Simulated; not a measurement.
**ZnO (P6_3mc): Rh_Zn, q = +1**

Wanted: the geometry of Rh_Zn at charge +1 in ZnO (P6_3mc), and the states that it brings. We take a cell of 72 host atoms with 1 Zn taken out and 1 Rh put in.

Calculated with an electronic-structure code; plane-wave PAW DFT, r2SCAN; relaxation and single points of a defect supercell at fixed charge in a uniform background.

### 1. Starting point

The cell holds 72 atoms: 35 Zn, 36 O and 1 Rh. Its edges and angles: a = 9.705 Å, b = 9.705 Å, c = 10.424 Å, α = 90.0°, β = 90.0°, γ = 120.0°. It derives from ZnO (space group P6_3mc). Nearest the centre at fractional (0.444, 0.556, 0.500): Rh38 at 0.00 Å, O11 at 1.97 Å, O43 at 1.97 Å, O35 at 1.97 Å, O40 at 1.98 Å, Zn13 at 3.21 Å, Zn9 at 3.21 Å, Zn41 at 3.21 Å. The cell carries charge +1.

Known beforehand: the electronic dielectric constant, (5.30, 5.30, 5.34), and the static one, (10.11, 10.11, 10.97), computed on the host (DFPT, PBEsol, on the r2SCAN cell), and a cell off the functional's own equilibrium shifts the ionic part.

The cell's shortest repeat is 9.7 Å.

### 2. Relaxing the atoms, r2SCAN

Random displacements of about 0.05 Å break the site symmetry at the start, so that the relaxation can reach a distorted minimum if there is one. Forces are taken at one point at (¼, ¼, ¼). The cell holds 1 electron fewer than the neutral one, with a uniform background that keeps it neutral on the whole.

A first try with fixed occupations did not converge (100 cycles in all, 5.4 s). This run has a Fermi–Dirac width of 0.01 eV.

qp1.relax_smeared/input.yaml

```yaml
crystal:
  lattice:
    - [9.70468608, 0.0, 0.0]
    - [-4.85234304, 8.40450468, 0.0]
    - [0.0, 0.0, 10.4244165]
  atoms:
    - { symbol: Zn, position: [0.22222222, 0.11111111, 0.25020876] }
    - { symbol: Zn, position: [0.11111111, 0.22222222, 0.00020876] }
    - { symbol: O, position: [0.22222222, 0.11111111, 0.43994624] }
    - { symbol: O, position: [0.11111111, 0.22222222, 0.18994624] }
    - { symbol: Zn, position: [0.22222222, 0.11111111, 0.75020876] }
    - { symbol: Zn, position: [0.11111111, 0.22222222, 0.50020876] }
    - { symbol: O, position: [0.22222222, 0.11111111, 0.93994624] }
    - { symbol: O, position: [0.11111111, 0.22222222, 0.68994624] }
    - { symbol: Zn, position: [0.22222222, 0.44444444, 0.25020876] }
    - { symbol: Zn, position: [0.11111111, 0.55555556, 0.00020876] }
    - { symbol: O, position: [0.22222222, 0.44444444, 0.43994624] }
    - { symbol: O, position: [0.11111111, 0.55555556, 0.18994624] }
    - { symbol: Zn, position: [0.22222222, 0.44444444, 0.75020876] }
    - { symbol: Zn, position: [0.11111111, 0.55555556, 0.50020876] }
    - { symbol: O, position: [0.22222222, 0.44444444, 0.93994624] }
    - { symbol: O, position: [0.11111111, 0.55555556, 0.68994624] }
    - { symbol: Zn, position: [0.22222222, 0.77777778, 0.25020876] }
    - { symbol: Zn, position: [0.11111111, 0.88888889, 0.00020876] }
    - { symbol: O, position: [0.22222222, 0.77777778, 0.43994624] }
    - { symbol: O, position: [0.11111111, 0.88888889, 0.18994624] }
    - { symbol: Zn, position: [0.22222222, 0.77777778, 0.75020876] }
    - { symbol: Zn, position: [0.11111111, 0.88888889, 0.50020876] }
    - { symbol: O, position: [0.22222222, 0.77777778, 0.93994624] }
    - { symbol: O, position: [0.11111111, 0.88888889, 0.68994624] }
    - { symbol: Zn, position: [0.55555556, 0.11111111, 0.25020876] }
    - { symbol: Zn, position: [0.44444444, 0.22222222, 0.00020876] }
    - { symbol: O, position: [0.55555556, 0.11111111, 0.43994624] }
    - { symbol: O, position: [0.44444444, 0.22222222, 0.18994624] }
    - { symbol: Zn, position: [0.55555556, 0.11111111, 0.75020876] }
    - { symbol: Zn, position: [0.44444444, 0.22222222, 0.50020876] }
    - { symbol: O, position: [0.55555556, 0.11111111, 0.93994624] }
    - { symbol: O, position: [0.44444444, 0.22222222, 0.68994624] }
    - { symbol: Zn, position: [0.55555556, 0.44444444, 0.25020876] }
    - { symbol: Zn, position: [0.44444444, 0.55555556, 0.00020876] }
    - { symbol: O, position: [0.55555556, 0.44444444, 0.43994624] }
    - { symbol: O, position: [0.44444444, 0.55555556, 0.18994624] }
    - { symbol: Zn, position: [0.55555556, 0.44444444, 0.75020876] }
    - { symbol: Rh, position: [0.44444444, 0.55555556, 0.50020876] }
    - { symbol: O, position: [0.55555556, 0.44444444, 0.93994624] }
    - { symbol: O, position: [0.44444444, 0.55555556, 0.68994624] }
    - { symbol: Zn, position: [0.55555556, 0.77777778, 0.25020876] }
    - { symbol: Zn, position: [0.44444444, 0.88888889, 0.00020876] }
    - { symbol: O, position: [0.55555556, 0.77777778, 0.43994624] }
    - { symbol: O, position: [0.44444444, 0.88888889, 0.18994624] }
    - { symbol: Zn, position: [0.55555556, 0.77777778, 0.75020876] }
    - { symbol: Zn, position: [0.44444444, 0.88888889, 0.50020876] }
    - { symbol: O, position: [0.55555556, 0.77777778, 0.93994624] }
    - { symbol: O, position: [0.44444444, 0.88888889, 0.68994624] }
    - { symbol: Zn, position: [0.88888889, 0.11111111, 0.25020876] }
    - { symbol: Zn, position: [0.77777778, 0.22222222, 0.00020876] }
    - { symbol: O, position: [0.88888889, 0.11111111, 0.43994624] }
    - { symbol: O, position: [0.77777778, 0.22222222, 0.18994624] }
    - { symbol: Zn, position: [0.88888889, 0.11111111, 0.75020876] }
    - { symbol: Zn, position: [0.77777778, 0.22222222, 0.50020876] }
    - { symbol: O, position: [0.88888889, 0.11111111, 0.93994624] }
    - { symbol: O, position: [0.77777778, 0.22222222, 0.68994624] }
    - { symbol: Zn, position: [0.88888889, 0.44444444, 0.25020876] }
    - { symbol: Zn, position: [0.77777778, 0.55555556, 0.00020876] }
    - { symbol: O, position: [0.88888889, 0.44444444, 0.43994624] }
    - { symbol: O, position: [0.77777778, 0.55555556, 0.18994624] }
    - { symbol: Zn, position: [0.88888889, 0.44444444, 0.75020876] }
    - { symbol: Zn, position: [0.77777778, 0.55555556, 0.50020876] }
    - { symbol: O, position: [0.88888889, 0.44444444, 0.93994624] }
    - { symbol: O, position: [0.77777778, 0.55555556, 0.68994624] }
    - { symbol: Zn, position: [0.88888889, 0.77777778, 0.25020876] }
    - { symbol: Zn, position: [0.77777778, 0.88888889, 0.00020876] }
    - { symbol: O, position: [0.88888889, 0.77777778, 0.43994624] }
    - { symbol: O, position: [0.77777778, 0.88888889, 0.18994624] }
    - { symbol: Zn, position: [0.88888889, 0.77777778, 0.75020876] }
    - { symbol: Zn, position: [0.77777778, 0.88888889, 0.50020876] }
    - { symbol: O, position: [0.88888889, 0.77777778, 0.93994624] }
    - { symbol: O, position: [0.77777778, 0.88888889, 0.68994624] }
  host:
    repeats: [3, 3, 2]
    atoms:
      - { symbol: Zn, position: [0.66666667, 0.33333333, 0.50041751] }
      - { symbol: Zn, position: [0.33333333, 0.66666667, 0.00041751] }
      - { symbol: O, position: [0.66666667, 0.33333333, 0.87989249] }
      - { symbol: O, position: [0.33333333, 0.66666667, 0.37989249] }
total_charge: 1
basis:
  ecutwfc: 500
  xc_grid: 2
hamiltonian:
  xc: r2scan
  pseudopotentials: { kind: paw, paw: { folder: soft_1 } }
kpoints:
  mp_grid: { grid: [1, 1, 1], shift: [0.25, 0.25, 0.25] }
scf:
  occupations: { method: fermi_dirac, width: 0.01 }
  max_iter: 100
output:
  forces: true
  charged_corrections:
    epsilon: [5.3, 5.3, 5.34]
    static_epsilon: [10.11, 10.11, 10.97]
    defect_position: [0.444444, 0.555556, 0.500209]
relax:
  f_tol: 0.02
  max_steps: 80
  random_displacement: { amplitude: 0.05, seed: 9507 }
checkpoint:
  write: "../qp1.relax_smeared.run"
  compress: false
  write_wavefunctions: true
  write_every: 100000
```

Started as:

```sh
$ dft run input.yaml --threads 32 --pin off --max-ram 56524MiB --backend cuda --events-out ev --progress --plain --runs-dir out --max-vram 78GiB
```

What it wrote:

```text
[... repeated set-up lines and file paths are left out, and long positions are rounded to six places ...]
Engine: dft, aarch64-unknown-linux-gnu
[...]
Pseudopotential: Zn, paw, valence charge 12, recommended cutoff 500 eV (meta_gga), soft_1/Zn.paw
Pseudopotential: O, paw, valence charge 6, recommended cutoff 500 eV (meta_gga), soft_1/O.paw
Pseudopotential: Rh, paw, valence charge 17, recommended cutoff 500 eV (meta_gga), soft_1/Rh.paw
Functional definition: r2SCAN
[...]
Crystal: 72 atoms, lattice volume = 850.248 Å³
Basis set: ecut = 500 eV, 21561 PW (Γ), exchange–correlation on 144×144×160 points (8 copies of the dense FFT grid, shifted against one another)
Bands: 398, of which v1, the nominal top of the filled ones, is band 326 counted from 1 (325 counted from 0)
[...]
SCF iter  20: F=-143309.117290 eV  HF=-143309.117290 eV  |F-HF|=7.61e-7  |Δ(HF+E_count)|=   6.44e-8  Δρ=2.04e-5  dr2=1.64e-6  dr2_τ=2.03e-7  ethr=1.53e-9  ⟨swp⟩=3.0  Hψ=1054  notcnv=0
SCF 1 converged in 20 iterations: F = -143309.117290 eV  dr2 = 1.64e-6
[...]
relax step   1: F+E_penalty+E_count = -143309.11728968 eV  Δ(F+E_penalty+E_count) = +0.000e0 eV  max|allowed force component| = 1.284e0 eV/Å  Δτ_max = 0.0000 Å  (20 SCF iters, dr2 threshold 1.00e-5 eV [...]
[... the SCF cycles and remarks between the steps are left out from here to the last step ...]
relax step   9: F+E_penalty+E_count = -143311.18377369 eV  Δ(F+E_penalty+E_count) = -4.613e-3 eV  max|allowed force component| = 6.512e-2 eV/Å  Δτ_max = 0.0373 Å  (9 SCF iters, accepted)
[...]
relax step  10: F+E_penalty+E_count = -143311.18486473 eV  Δ(F+E_penalty+E_count) = -1.091e-3 eV  max|allowed force component| = 1.662e-2 eV/Å  Δτ_max = 0.0146 Å  (8 SCF iters, accepted)
[...]
SCF converged after 2 iterations
[...]
```

The job ended after 15 s (1 × NVIDIA GB200 with 32 threads of Arm Neoverse V2, shared host; peak memory 1.8 GiB).

Step by step:

```
step  energy less that of the first step (eV)  largest force component (eV/Å)
   1                                   0.0000                          1.2836
   2                                  -0.8822                          0.7793
   3                                  -1.5218                          0.7272
   4                                  -1.7773                          1.0637
   5                                  -1.9326                          0.6926
   6                                  -2.0340                          0.1885
   7                                  -2.0483                          0.3423
   8                                  -2.0619                          0.0680
   9                                  -2.0665                          0.0651
  10                                  -2.0676                          0.0166
```

The atoms that moved most (Å, from the sites as typed, ahead of the random displacement, the mean shift of all atoms taken out):

| atom | dx | dy | dz | length |
| --- | --- | --- | --- | --- |
| Rh38 | -0.243 | 0.137 | -0.331 | 0.433 |
| O11 | -0.107 | -0.279 | 0.028 | 0.300 |
| O40 | -0.093 | 0.051 | -0.278 | 0.298 |
| O43 | 0.190 | 0.226 | 0.027 | 0.296 |
| O36 | -0.081 | 0.045 | 0.232 | 0.249 |
| Zn6 | 0.037 | -0.201 | 0.085 | 0.221 |
| Zn70 | 0.193 | 0.065 | 0.084 | 0.220 |
| O19 | 0.157 | -0.089 | 0.008 | 0.180 |

The largest force component ends at 0.0166 eV/Å, within the tolerance of 0.02 eV/Å. The energy fell by 2.07 eV, counted from the randomly displaced start.

Neighbours of Rh38 at the end:

| atom | distance (Å) |
| --- | --- |
| O35 | 2.001 |
| O11 | 2.022 |
| O43 | 2.022 |
| O40 | 2.038 |
| O36 | 2.678 |
| Zn9 | 2.956 |
| Zn41 | 2.958 |
| Zn14 | 3.059 |
| Zn46 | 3.059 |

### 3. Single point on the relaxed structure

Defect states can disperse in a cell of this size, so the energy is taken again at a 2×2×2 shifted mesh, on the relaxed structure. This run also reports how far each state near the gap is spread.

The sampling is now a 2×2×2 shifted mesh.

qp1.point/input.yaml

```yaml
crystal:
  checkpoint: "../qp1.relax_smeared.run"
  host: checkpoint
total_charge: 1
basis:
  ecutwfc: 500
  xc_grid: 2
hamiltonian:
  xc: r2scan
  pseudopotentials: { kind: paw, paw: { folder: soft_1 } }
kpoints:
  mp_grid: { grid: [2, 2, 2], shift: [0.5, 0.5, 0.5] }
scf:
  occupations: { method: fermi_dirac, width: 0.01 }
  max_iter: 100
output:
  forces: true
  eigenvalues: true
  charged_corrections:
    epsilon: [5.3, 5.3, 5.34]
    static_epsilon: [10.11, 10.11, 10.97]
    defect_position: [0.444444, 0.555556, 0.500209]
  eigenstates: { localisation: true }
  populations: true
checkpoint:
  read: "../qp1.relax_smeared.run"
  write: "../qp1.point.run"
  compress: false
  write_wavefunctions: false
  write_every: 100000
```

What it wrote:

```text
crystal.checkpoint: the structure is that of <dir>, a `relax` run, at its step 10: its result, under r2scan at a charge of 1 e; 72 atoms read, 0 with a starting moment; crystal.structure_sha256 for th [...]
[...]
Crystal: 72 atoms, lattice volume = 850.248 Å³
Basis set: ecut = 500 eV, 21561 PW (Γ), exchange–correlation on 144×144×160 points (8 copies of the dense FFT grid, shifted against one another)
Bands: 398, of which v1, the nominal top of the filled ones, is band 326 counted from 1 (325 counted from 0)
[...]
SCF iter   2: F=—  HF=-143310.599833 eV  |F-HF|=—  |Δ(HF+E_count)|=   9.00e-4  Δρ=6.84e-4  dr2=1.33e-3  dr2_τ=2.08e-4  ethr=9.39e-7  ⟨swp⟩=2.0  Hψ=3163  notcnv=0
[...]
SCF iter   4: F=—  HF=-143310.597796 eV  |F-HF|=—  |Δ(HF+E_count)|=   8.99e-8  Δρ=9.00e-5  dr2=7.52e-5  dr2_τ=1.10e-5  ethr=5.74e-8  ⟨swp⟩=2.0  Hψ=2896  notcnv=0
SCF iter   5: F=—  HF=-143310.600538 eV  |F-HF|=—  |Δ(HF+E_count)|=   2.74e-3  Δρ=2.95e-5  dr2=6.95e-6  dr2_τ=3.72e-7  ethr=1.15e-8  ⟨swp⟩=2.0  Hψ=2892  notcnv=0
[...]
SCF 1 converged in 7 iterations: F = -143310.600540 eV  dr2 = 7.99e-8
[...]
SCF converged after 7 iterations
[...]
--- Löwdin populations: 72 sites ---
[...]
spilling = 0.008906 (of n_electrons = 652.000000)
[...]
```

Elapsed: 3.8 s, on 1 × NVIDIA GB200 with 32 threads; peak memory 2.1 GiB; 28 s of CPU time.

In the SCF lines HF is the Harris–Foulkes energy and dr2 the Hartree energy of the density residual, in eV; the loop may stop once dr2 is under the threshold and the program's other checks hold. Hψ counts applications of the Hamiltonian.

Under r2SCAN at a 2×2×2 shifted mesh the largest force component on this structure is 0.03 eV/Å.

States next to the filling edge at the first k-point, on the run's own zero (eigenstates.tsv). The participation number counts the atoms that a state is spread over, of 72; bands count from 0.

| spin | band | energy (eV) | occupation | participation | largest share on | share |
| --- | --- | --- | --- | --- | --- | --- |
| both | 320 | 6.665 | 2.00 | 52.2 | O44 | 0.04 |
| both | 321 | 6.796 | 2.00 | 50.9 | Rh38 | 0.05 |
| both | 322 | 6.857 | 2.00 | 39.5 | Rh38 | 0.10 |
| both | 323 | 6.952 | 2.00 | 8.5 | Rh38 | 0.32 |
| both | 324 | 7.199 | 2.00 | 3.7 | Rh38 | 0.50 |
| both | 325 | 7.811 | 2.00 | 3.0 | Rh38 | 0.55 |
| both | 326 | 8.494 | 0.00 | 2.8 | Rh38 | 0.57 |
| both | 327 | 9.014 | 0.00 | 3.9 | Rh38 | 0.48 |
| both | 328 | 9.804 | 0.00 | 55.1 | Rh38 | 0.08 |
| both | 329 | 10.574 | 0.00 | 59.9 | O19 | 0.03 |
| both | 330 | 10.625 | 0.00 | 57.2 | Zn34 | 0.04 |

Under r2SCAN at the first k-point of a 2×2×2 shifted mesh, the highest filled state is spread over 3 of 72 atoms, and the lowest empty one, 0.68 eV above it, is spread over 3 of 72 atoms.

### 4. What came out

```yaml
charge: +1
total_moment: none, the run has no spin polarisation
energy_over_the_lowest_state_of_this_charge_uncorrected: 0.46 eV
energy_gained_in_the_first_finished_relaxation_of_this_state_as_set_up: 2.07 eV, from the randomly displaced start
largest_displacement_from_the_ideal_sites: 0.43 Å
neighbours_of_rh38: O 2.00, O 2.02, O 2.02, O 2.04, O 2.68, Zn 2.96, Zn 2.96 Å
correction_by_place_levels_image_charge_and_alignment_r2scan: 0.38 eV
move_of_rh38_off_its_site: 0.43 Å
highest_filled_state_at_the_first_k_point: spread over 3 of 72 atoms
lowest_empty_state_at_the_first_k_point: 0.68 eV above it, spread over 3 of 72 atoms
```

What this shows: At charge +1 the cell relaxes by 2.07 eV from its start (a figure that depends in part on that start) in its first finished relaxation; after the last one (r2SCAN) atoms stand up to 0.43 Å from the ideal sites; at the first k-point the highest filled state is spread over 3 of 72 atoms and the lowest empty one lies 0.68 eV above it. place-levels (r2SCAN) holds charge +1 at 2 μB (lowest), 4 μB (0.11 eV over the lowest) and 0 μB (0.46 eV over the lowest), and puts (+2/+1) at 0.15 eV and (+1/0) at 0.50 eV above the valence top, with a gap of 1.23 eV. Another run of this charge, with another spin or start, lies 0.46 eV lower under r2SCAN at a 2×2×2 shifted mesh, so this is not the ground state. The energy fell by 2.068 eV from the randomly displaced start; against the sites as typed, Rh38 ends farthest off, by 0.43 Å, once the mean shift is taken out. Fixed occupations did not converge here, and a width of 0.01 eV did. Keep in mind: r2SCAN makes the gap too small and tends to spread out bound carriers; spin–orbit coupling, which can matter with heavy atoms, is left out.

[Logs are printed without paths, hosts, clocks, repeated set-up lines and the standing remarks that a program may print on its own settings, such as how far it seeks lower states.]

[Hosts, paths, dates, database ids (printed as entryN), source tags and the programs' standing remarks are cut or masked in the printed files.]

[A defect's name tells the site on which it was built; relaxed atoms can leave that site.]

[For some hosts the program warned that the k-mesh of the response run may be too coarse for force constants and the static dielectric constant; such warnings are not shown here.]
